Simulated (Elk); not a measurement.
# CsCaH3 (Pm-3m): optical spectra by all-electron TDDFT kernels and BSE, part 2 of 2

Wanted: ε₂ and ε(0) of CsCaH3 (Pm-3m) at five levels, with cost.

Elk 11.2.3 (patched build); LDA with a scissors shift, linear response and BSE, all-electron APW+lo. Known limits of the many-body steps: not at the basis limit; bindings not settled in the k mesh.

So far. Step 8 (Adiabatic LDA kernel): ε(0) = 3.07, tallest peak 5.28 at 8.42 eV. Step 10 (BSE): ε(0) = 2.39, tallest peak 5.85 at 4.76 eV; lowest state 4.119 eV.

## Step 11: BSE, triplet (no exchange term)

Level of this step: Bethe-Salpeter equation on LDA with a scissors shift, all-electron APW+lo (Elk).

elk.in

```
tasks
  185
  186
  187

xctype
  3

rgkmax
  8.5

gmaxvr
  18.0

lmaxapw
  10

lmaxo
  8

nxlo
  2

lorbcnd
  .true.

autolinengy
  .true.

tshift
  .false.

ngridk
  4 4 4

vkloff
  0.05 0.15 0.25

nempty
  10

swidth
  0.00551

scissor
  0.07241

gmaxrf
  2.5

wplot
  275 100 0
  0.0 0.5063

optcomp
  1 1
  2 2
  3 3

nvbse
  4

ncbse
  4

hxbse
  .false.

sppath
  './'

avec
  8.7327759110 0.0000000000 0.0000000000
  0.0000000000 8.7327759110 0.0000000000
  0.0000000000 0.0000000000 8.7327759110

atoms
  3
  'Cs.in'
  1
  0.0000000000 0.0000000000 0.0000000000
  'Ca.in'
  1
  0.5000000000 0.5000000000 0.5000000000
  'H.in'
  3
  0.5000000000 0.0000000000 0.5000000000
  0.0000000000 0.5000000000 0.5000000000
  0.5000000000 0.5000000000 0.0000000000
```

Run with:

```
> OMP_NUM_THREADS=4 elk > log
```

Numbers of over 12 decimals in the logs are rounded to 6 here.

What it wrote:

```text
┌─────────────────────────────────┐
│ Elk code version 11.2.3 started │
└─────────────────────────────────┘

┌────────────────────┐
│ Current task : 185 │
└────────────────────┘

Info(writehmlbse): setting up BSE Hamiltonian matrix
Info(hmldbse): 1 of 64 k-points
Info(hmldbse): 2 of 64 k-points
[... further progress lines ...]

Info(writehmlbse): BSE Hamiltonian matrix written to HMLBSE.OUT

┌────────────────────┐
│ Current task : 186 │
└────────────────────┘
Info(writeevbse): diagonalising the BSE Hamiltonian matrix

Info(writeevbse):
 BSE eigenvectors and eigenvalues written to EVBSE.OUT
 BSE eigenvalues written to EIGVAL_BSE.OUT

┌────────────────────┐
│ Current task : 187 │
└────────────────────┘

Info(dielectric_bse):
 dielectric tensor written to EPSILON_BSE_ij.OUT
 for components
  i = 1, j = 1
  i = 2, j = 2
  i = 3, j = 3

┌──────────────────┐
│ Elk code stopped │
└──────────────────┘
```

Wall time 2.9 min (4 threads of Arm Neoverse V2, shared host); peak memory 0.41 GiB; 12 min of CPU time.

The lowest triplet lies at 3.976 eV; without spin-orbit coupling triplets are dark, so no spectrum is read.

## Step 12: BSE, no direct term

elk.in: that of step 11 with these lines changed.

```diff
@@ -65,3 +65,3 @@
 
-hxbse
+hdbse
   .false.
```

Run with:

```
> OMP_NUM_THREADS=4 elk > log
```

What it wrote:

```text
┌─────────────────────────────────┐
│ Elk code version 11.2.3 started │
└─────────────────────────────────┘

┌────────────────────┐
│ Current task : 185 │
└────────────────────┘

Info(writehmlbse): setting up BSE Hamiltonian matrix
Info(hmlxbse): 1 of 64 k-points
Info(hmlxbse): 2 of 64 k-points
[... further progress lines ...]

Info(writehmlbse): BSE Hamiltonian matrix written to HMLBSE.OUT

┌────────────────────┐
│ Current task : 186 │
└────────────────────┘
Info(writeevbse): diagonalising the BSE Hamiltonian matrix

Info(writeevbse):
 BSE eigenvectors and eigenvalues written to EVBSE.OUT
 BSE eigenvalues written to EIGVAL_BSE.OUT

┌────────────────────┐
│ Current task : 187 │
└────────────────────┘

Info(dielectric_bse):
 dielectric tensor written to EPSILON_BSE_ij.OUT
 for components
  i = 1, j = 1
  i = 2, j = 2
  i = 3, j = 3

┌──────────────────┐
│ Elk code stopped │
└──────────────────┘
```

It took 59 s on 4 threads; peak memory 0.47 GiB; 5.4 min of CPU time.

ε(0) = 2.03, tallest peak 4.97 at 7.61 eV; lowest state 4.897 eV.

## Step 13: BSE, fewer transitions

elk.in: that of step 12 with these lines changed.

```diff
@@ -60,9 +60,6 @@
 nvbse
-  4
+  3
 
 ncbse
-  4
-
-hdbse
-  .false.
+  3
```

Run with:

```
> OMP_NUM_THREADS=4 elk > log
```

What it wrote:

```text
┌─────────────────────────────────┐
│ Elk code version 11.2.3 started │
└─────────────────────────────────┘

┌────────────────────┐
│ Current task : 185 │
└────────────────────┘

Info(writehmlbse): setting up BSE Hamiltonian matrix
Info(hmlxbse): 1 of 64 k-points
Info(hmlxbse): 3 of 64 k-points
[... further progress lines ...]

Info(writehmlbse): BSE Hamiltonian matrix written to HMLBSE.OUT

┌────────────────────┐
│ Current task : 186 │
└────────────────────┘
Info(writeevbse): diagonalising the BSE Hamiltonian matrix

Info(writeevbse):
 BSE eigenvectors and eigenvalues written to EVBSE.OUT
 BSE eigenvalues written to EIGVAL_BSE.OUT

┌────────────────────┐
│ Current task : 187 │
└────────────────────┘

Info(dielectric_bse):
 dielectric tensor written to EPSILON_BSE_ij.OUT
 for components
  i = 1, j = 1
  i = 2, j = 2
  i = 3, j = 3

┌──────────────────┐
│ Elk code stopped │
└──────────────────┘
```

It took 2.9 min on 4 threads; peak memory 0.41 GiB.

ε(0) = 1.91, tallest peak 4.58 at 4.76 eV; lowest state 4.122 eV.

## Step 14: BSE, beyond Tamm-Dancoff

elk.in: that of step 13 with these lines changed.

```diff
@@ -60,6 +60,9 @@
 nvbse
-  3
+  4
 
 ncbse
-  3
+  4
+
+bsefull
+  .true.
```

Run with:

```
> OMP_NUM_THREADS=4 elk > log
```

What it wrote:

```text
┌─────────────────────────────────┐
│ Elk code version 11.2.3 started │
└─────────────────────────────────┘

┌────────────────────┐
│ Current task : 185 │
└────────────────────┘

Info(writehmlbse): setting up BSE Hamiltonian matrix
Info(hmlxbse): 1 of 64 k-points
Info(hmlxbse): 4 of 64 k-points
[... further progress lines ...]

Info(writehmlbse): BSE Hamiltonian matrix written to HMLBSE.OUT

┌────────────────────┐
│ Current task : 186 │
└────────────────────┘
Info(writeevbse): diagonalising the BSE Hamiltonian matrix

Info(writeevbse):
 BSE eigenvectors and eigenvalues written to EVBSE.OUT
 BSE eigenvalues written to EIGVAL_BSE.OUT

┌────────────────────┐
│ Current task : 187 │
└────────────────────┘

Info(dielectric_bse):
 dielectric tensor written to EPSILON_BSE_ij.OUT
 for components
  i = 1, j = 1
  i = 2, j = 2
  i = 3, j = 3

┌──────────────────┐
│ Elk code stopped │
└──────────────────┘
```

Elapsed: 6.8 min, on 4 threads; peak memory 0.54 GiB.

ε(0) = 2.39, tallest peak 5.83 at 4.76 eV; lowest state 4.117 eV.

## Step 15: BSE, a keyword of another program

elk.in: that of step 14 with these lines changed.

```diff
@@ -65,4 +65,4 @@
 
-bsefull
-  .true.
+nbandso
+  4
```

Run with:

```
> OMP_NUM_THREADS=4 elk > log
```

What it wrote:

```text
┌─────────────────────────────────┐
│ Elk code version 11.2.3 started │
└─────────────────────────────────┘

Error(readinput): invalid block name : nbandso
```

Wall time 0.01 s (4 threads); peak memory 0.04 GiB.

The run stopped with an error after 0.01 s.

The program's words: Error(readinput): invalid block name : nbandso

The fault put into this input: a keyword that this program doesn't know.

## Step 16: The spectra together

All on the shifted 4×4×4 mesh, broadened by 0.15 eV. Times are wall times on 4 threads of Arm Neoverse V2, shared host, good to a factor of about two. BSE times leave out the screening step.

```tsv
level	ε(0)	tallest peak (eV)	height	lowest state (eV)	binding (eV)	time
independent particles	3.19	8.37	5.05	-	-	5.9 s
RPA with local fields	2.90	8.47	5.13	-	-	37 s
bootstrap kernel	3.44	6.86	6.84	-	-	37 s
adiabatic LDA kernel	3.07	8.42	5.28	-	-	42 s
BSE	2.39	4.76	5.85	4.119	0.768	3.8 min
BSE, triplet (no exchange term)	-	-	-	3.976	0.911	2.9 min
BSE, no direct term	2.03	7.61	4.97	4.897	-0.010	59 s
BSE, fewer transitions	1.91	4.76	4.58	4.122	0.764	2.9 min
BSE, beyond Tamm-Dancoff	2.39	4.76	5.83	4.117	0.769	6.8 min
```

## Step 17: What came out

| Property | Result |
| --- | --- |
| LDA gap | 2.81 eV |
| TB09 gap | 4.78 eV (loop not fully converged; the shift rests on it) |
| lowest exciton, BSE | 4.12 eV (not settled in the k mesh) |
| kernel nearest to BSE | bootstrap kernel |

**Reading.** Judged by the weight under ε₂ up to 1 eV above the direct gap, bootstrap kernel comes nearest to BSE (48 % of it); the others hold 24 % (independent particles), 22 % (adiabatic LDA kernel) and 18 % (RPA with local fields). BSE puts the lowest exciton at 4.12 eV, 0.77 eV under the least direct gap on this mesh; one mesh cell's Coulomb term is 0.76 eV, so the binding is not shown settled. Local fields lower ε(0) from 3.19 to 2.90. BSE gives 2.39 from its narrow window of bands, against 2.03 without the direct term. No kernel puts its tallest peak under the direct gap; smaller peaks under it are not judged by this test. The variant «triplet (no exchange term)» moves the lowest state by −0.143 eV. The variant «no direct term» moves the lowest state by +0.779 eV. The variant «fewer transitions» moves the lowest state by +0.004 eV. The variant «beyond Tamm-Dancoff» moves the lowest state by −0.001 eV. The mesh is coarse, so peak shapes are jagged and only trends between levels carry over. The shifted mesh breaks the symmetry, so axes that should agree can differ.

[Paths, hosts, dates, memory and timing lines, banners, echoed tables and standing remarks are left out of the program output.]

[Logs are printed without paths, hosts, clocks, repeated set-up lines and the standing remarks that a program may print on its own settings, such as how far it seeks lower states.]

[Runs of the session that timed out or met a known fault of the program may be left out.]

[Hosts, paths, dates, database ids (printed as entryN), source tags and the programs' standing remarks are cut or masked in the printed files.]
